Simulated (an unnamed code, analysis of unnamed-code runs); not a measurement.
# V_Cl in AlClO (Pmmn): charge-transition levels and formation energies

Wanted: the transition levels of a vacancy in AlClO (Pmmn), from a cell of 96 host atoms with 1 Cl taken out.

Program: the unnamed code. Level of theory: place-levels on PBEsol runs: charge-transition levels and formation energies with image-charge correction and potential alignment at the atomic sites. Results are calculated unless marked as measured.

### Step 1. The structure

The cell holds 95 atoms: 32 Al, 31 Cl and 32 O. Its edges and angles: a = 9.610 Å, b = 9.610 Å, c = 16.575 Å, α = 90.0°, β = 90.0°, γ = 81.6°. It derives from AlClO (space group Pmmn). Nearest the centre at fractional (0.500, 0.500, 0.349): Al26 at 2.30 Å, Al49 at 2.30 Å, O94 at 2.89 Å, Cl30 at 3.14 Å, Cl54 at 3.14 Å, O57 at 3.20 Å, O80 at 3.20 Å, O34 at 3.20 Å.

The host's dielectric constants go in as inputs: (3.43, 2.94, 3.12) for the electrons alone, (9.45, 5.08, 4.65) with the ions, computed on the host (DFPT, PBEsol, on the LDA cell), and a cell off the functional's own equilibrium shifts the ionic part.

The cell's shortest repeat is 9.6 Å.

### Step 2. What was run first

A transition level is the Fermi level at which two charge states cost the same, so each charge needs its own total energy, at its own relaxed structure.

Each atom starts 0.08 Å or so off its site in a random direction: a symmetric start keeps its symmetry, and would miss off-centre moves and Jahn–Teller distortions. Forces are taken at the zone centre alone. The cell holds 1 electron fewer than the neutral one, with a uniform background that keeps it neutral on the whole.

The sampling was tested on the host first: at the k-points planned (1x1x1 Gamma-centred) its energy lies 0.003 eV an atom from the dense-mesh value, under the bound of 0.02 eV set for this test; that bounds the host's error, not the defect's.

One state's input; the others differ in charge, spin, start and seed, and in occupations where the table says so.

qp1.relax_smeared/input.yaml reads:

```yaml
crystal:
  lattice:
    - [3.13885122, 3.63786706, 0.0]
    - [-3.13885122, 3.63786706, 0.0]
    - [0.0, 0.0, 8.28747699]
  atoms:
    - { symbol: Al, position: [0.25, 0.75, 0.90070797] }
    - { symbol: Al, position: [0.75, 0.25, 0.90070797] }
    - { symbol: Al, position: [0.25, 0.25, 0.09929203] }
    - { symbol: Al, position: [0.75, 0.75, 0.09929203] }
    - { symbol: Cl, position: [0.0, 0.0, 0.69836152] }
    - { symbol: Cl, position: [0.5, 0.5, 0.69836152] }
    - { symbol: Cl, position: [0.0, 0.5, 0.30163848] }
    - { symbol: Cl, position: [0.5, 0.0, 0.30163848] }
    - { symbol: O, position: [0.0, 0.5, 0.95323127] }
    - { symbol: O, position: [0.5, 0.0, 0.95323127] }
    - { symbol: O, position: [0.0, 0.0, 0.04676873] }
    - { symbol: O, position: [0.5, 0.5, 0.04676873] }
  supercell: [2, 2, 2]
  defects: [{ vacancy: 76 }]
total_charge: 1
basis:
  ecutwfc: 420
  xc_grid: 2
hamiltonian:
  xc: pbesol
kpoints:
  mp_grid: { grid: [1, 1, 1] }
scf:
  occupations: { method: fermi_dirac, width: 0.01 }
  max_iter: 80
output:
  forces: true
  charged_corrections: { epsilon: [3.43, 2.94, 3.12], static_epsilon: [9.45, 5.08, 4.65] }
relax:
  f_tol: 0.01
  max_steps: 80
  random_displacement: { amplitude: 0.08, seed: 7 }
checkpoint:
  write: "../qp1.relax_smeared.run"
  compress: false
  write_wavefunctions: true
  write_every: 100000
```

The run is started by

```sh
$ dft run input.yaml --threads 4 --pin off --max-ram 7536MiB --backend cpu --events-out ev --progress --plain --runs-dir out
```

The run of this state that the levels use, under PBEsol:

qp1.point/input.yaml reads:

```yaml
crystal:
  checkpoint: "../qp1.relax_smeared.run"
  host: checkpoint
total_charge: 1
basis:
  ecutwfc: 420
  xc_grid: 2
hamiltonian:
  xc: pbesol
kpoints:
  mp_grid: { grid: [1, 1, 1] }
scf:
  occupations: { method: fermi_dirac, width: 0.01 }
  max_iter: 80
output:
  forces: true
  eigenvalues: true
  charged_corrections:
    epsilon: [3.43, 2.94, 3.12]
    static_epsilon: [9.45, 5.08, 4.65]
    defect_position: [0.5, 0.5, 0.349181]
  eigenstates: { localisation: true }
  populations: true
  band_densities: [{ bands: [v1, v1] }, { bands: [c1, c1] }]
  write_density: true
  write_potential: true
  volumetric_format: npy
  elf: true
checkpoint:
  read: "../qp1.relax_smeared.run"
  write: "../qp1.point.run"
  compress: false
  write_wavefunctions: false
  write_every: 100000
```

Relaxations under PBEsol at the zone centre alone; times on 4 threads of Arm Neoverse V1, shared host:

| charge | moment (μB) | occupations | outcome | steps | largest displacement against the far atoms (Å) | time |
| --- | --- | --- | --- | --- | --- | --- |
| +1 | 0 | fermi-dirac | converged | 12 | 0.21 | 2.5 min |
| 0 | 1 | fermi-dirac | converged | 6 | 0.12 | 2.5 min |

Single points under PBEsol at the zone centre alone; times on 4 threads of Arm Neoverse V1, shared host:

| charge | moment (μB) | occupations | outcome | time |
| --- | --- | --- | --- | --- |
| +1 | 0 | fermi-dirac | converged | 13 s |
| 0 | 1 | fermi-dirac | converged | 36 s |

Distances (Å) from the ideal centre to the nearest atoms after relaxation with PBEsol:

| charge | moment (μB) | 1. | 2. | 3. | 4. | 5. | 6. |
| --- | --- | --- | --- | --- | --- | --- | --- |
| 0 | 1 | Al 2.27 | Al 2.28 | O 2.99 | Cl 3.01 | Cl 3.03 | O 3.20 |
| +1 | 0 | Al 2.50 | Al 2.51 | O 2.68 | Cl 2.95 | Cl 2.97 | O 3.19 |

### Step 3. Levels against the band edges, PBEsol

A charged cell interacts with its images and the background, and its potential has another zero than the host's. place-levels removes the first by a point-charge model, screened by the static dielectric constant since the ions have relaxed around the charge, and the second by comparing potentials at atoms far from the defect.

The host is a run of the defect-free crystal in the same cutoffs, grids and k-points, so that basis and sampling errors cancel in part in the differences. Its band edges come from a run of the primitive cell that searches the zone for them. The host is run in a cell of 12 atoms on a matching mesh. Chemical potentials are energies per atom of Cl (Cl2 molecule), run with the same functional and cutoff.

levels.point.yaml reads:

```yaml
host:
  run: host.point.run
  levels_from: { run: edges.point.run }
states: [qp1.point.run, q0_M1.point.run]
geometry_from:
  qp1.point.run: qp1.relax_smeared.run
  q0_M1.point.run: q0_M1.relax_smeared.run
  host.point.run: host.relax.run
chemical_potentials:
  Cl:
    energy: -1060.711994
    dataset: "<sha256 of the dataset>"
epsilon: [3.43, 2.94, 3.12]
static_epsilon: [9.45, 5.08, 4.65]
vertical:
  - { from: qp1.point.run, to: qp1.point_neutral.run }
```

The run is started by

```sh
$ dft place-levels levels.point.yaml -- --threads 4 --pin off --max-ram 7536MiB
```

Numbers of over 12 decimals in the logs are rounded to 6 here.

Output:

```text
[... repeated set-up lines and file paths are left out, and long positions are rounded to six places ...]
(+1/0) 3.433 eV above the valence edge, 2.213 eV under the conduction edge
formation energy of charge +1: +0.561 eV with the Fermi level at the valence edge
formation energy of charge 0: +3.994 eV with the Fermi level at the valence edge
vertical +1 to 0: no energy, since no alignment is typed
  the change from vertical[0].from (qp1.point.run) to vertical[0].to (qp1.point_neutral.run): by its potential at epsilon [3.43, 2.94, 3.12] it stands at 0.501 0.499 0.449, with an rms radius of about 2.2 Å (1.6 1.6 0.0 Å across the planes of the cell's [...]
  edges by pbesol of host.levels_from (edges.point.run), its mesh sampled to repeats of 28.25 Å (the valence edge +0.006 eV and the conduction edge +0.000 eV from those of the host's own run), gap 5.646 eV; the host is sampled to repeats of 9.61 Å
  the defect's cells are sampled to repeats of 9.61 Å, like sampling
  charge +1: -67768.6768 eV with its correction of +0.082 eV, at epsilon [9.45, 5.08, 4.65], aligned at sites: -0.1438 eV, mean over 70 atomic sites at or beyond 4.80 Å from the host's site at [0.5000, 0.5000, 0.3491] by the defect at [0.5000, 0.5000, [...]
  charge 0: +0.000 eV for its dipole among its images, +0.000 omitted
  of states[0] (qp1.point.run): its only k-point is the zone centre, where a defect's energies can be off by tenths of an eV or more: see "From the zone centre to a mesh" in the quickstart; [...]
  of states[1] (q0_M1.point.run): its only k-point is the zone centre, where a defect's energies can be off by tenths of an eV or more: see "From the zone centre to a mesh" in the quickstart
  of vertical[0].from (qp1.point.run): its only k-point is the zone centre, where a defect's energies can be off by tenths of an eV or more: see "From the zone centre to a mesh" in the quickstart
  of vertical[0].to (qp1.point_neutral.run): its only k-point is the zone centre, where a defect's energies can be off by tenths of an eV or more: see "From the zone centre to a mesh" in the quickstart
```

Elapsed: 0.28 s, on 4 threads of Arm Neoverse V1, shared host.

Levels between the charges placed, in eV above the valence top:

|  | gap (eV) | (+1/0) |
| --- | --- | --- |
| PBEsol | 5.65 | 3.43 |

Corrections by state:

| charge | moment (μB) | image terms and alignment (eV) | band filling (eV) | ε used | over the lowest of its charge, as the program ranks them, band filling apart (eV) |
| --- | --- | --- | --- | --- | --- |
| +1 | 0.0 | 0.082 | - | principal values (4.65, 5.08, 9.45) | 0.000 |
| 0 | 1.0 | 0.000 | - | - | 0.000 |

The charged structures listed were also run neutral, and place-levels reads from each pair, by the potential or the spins, how wide the charge is by which they differ; that can be the carrier of either run.

| charge | rms radius (Å) | spread where it is widest against the cell (Å) | wide from (Å) | reading |
| --- | --- | --- | --- | --- |
| +1 | 2.2 | 1.57 | 1.65 | narrow |

The neutral runs of these pairs need not share the spin of the lowest neutral state, and very wide values only mean spread over the cell.

From the program's caveats on the states, each cut to its opening words:

- charge +1, 0 (1 μB): its only k-point is the zone centre, where a defect's energies can be off by tenths of an eV or more
- charge +1: its alignment with the host at atomic sites is doubtful: the mean over the far sites moves by -0.1477 eV from their farther parts to their nearer, more than [...]
- charge +1: the far atoms show a dipole or second moment of the defect's charge, for which the correction takes or leaves out 0.1 eV: further moments aren't read, and the [...]

Chemical potentials of the elements' reference phases, run alike. Formation energy by charge state (elemental references; gap 5.65 eV):

| charge | at valence top (eV) | at conduction bottom (eV) | correction included (eV) |
| --- | --- | --- | --- |
| +1 | 0.56 | 6.21 | 0.08 |
| 0 | 3.99 | 3.99 | 0.00 |

```
Fermi level (eV)  lowest formation energy (eV)
            0.00                          0.56
            0.51                          1.07
            1.03                          1.59
            1.54                          2.10
            2.05                          2.61
            2.56                          3.13
            3.08                          3.64
            3.59                          3.99
            4.11                          3.99
            4.62                          3.99
            5.13                          3.99
            5.65                          3.99
```

### Step 4. Outcome

```json
{"gap of the host": "5.65 eV (PBEsol)", "level (plus 1/0)": "3.43 eV above the valence top", "lowest of the charges placed, just above the valence top (0.02 eV)": "+1", "lowest of the charges placed, just below the conduction bottom (0.02 eV)": "0", "lowest formation energy at mid-gap of the charges run, elemental references": "3.38 eV"}
```

Of the charges placed (0 and +1), the lowest changes at 3.43 eV (+1/0) above the valence top, in a gap of 5.65 eV. Charges above +1 and below 0 were not placed, so these runs say nothing of levels that involve them. States placed: +1 at 0 μB; 0 at 1 μB. Other spin states or structures, where not listed, weren't placed. The program doubts the alignment of potentials for at least one state, a sign that the cell is small. What this leaves open: sampling at the zone centre alone can move energies of charged and open-shell states by tenths of an eV or more in cells of this size; PBEsol makes the gap too small and tends to spread out bound carriers; where a gas molecule sets a chemical potential or the host's formation energy, its binding is uncorrected.

[Logs are printed without paths, hosts, clocks, repeated set-up lines and the standing remarks that a program may print on its own settings, such as how far it seeks lower states.]

[Hosts, paths, dates, database ids (printed as entryN), source tags and the programs' standing remarks are cut or masked in the printed files.]

[Where a table of states has a column of steps, it counts the stored structures, which are thinned; the runs took as many ionic steps or more.]

[A defect's name tells the site on which it was built; relaxed atoms can leave that site.]

[For some hosts the program warned that the k-mesh of the response run may be too coarse for force constants and the static dielectric constant; such warnings are not shown here.]
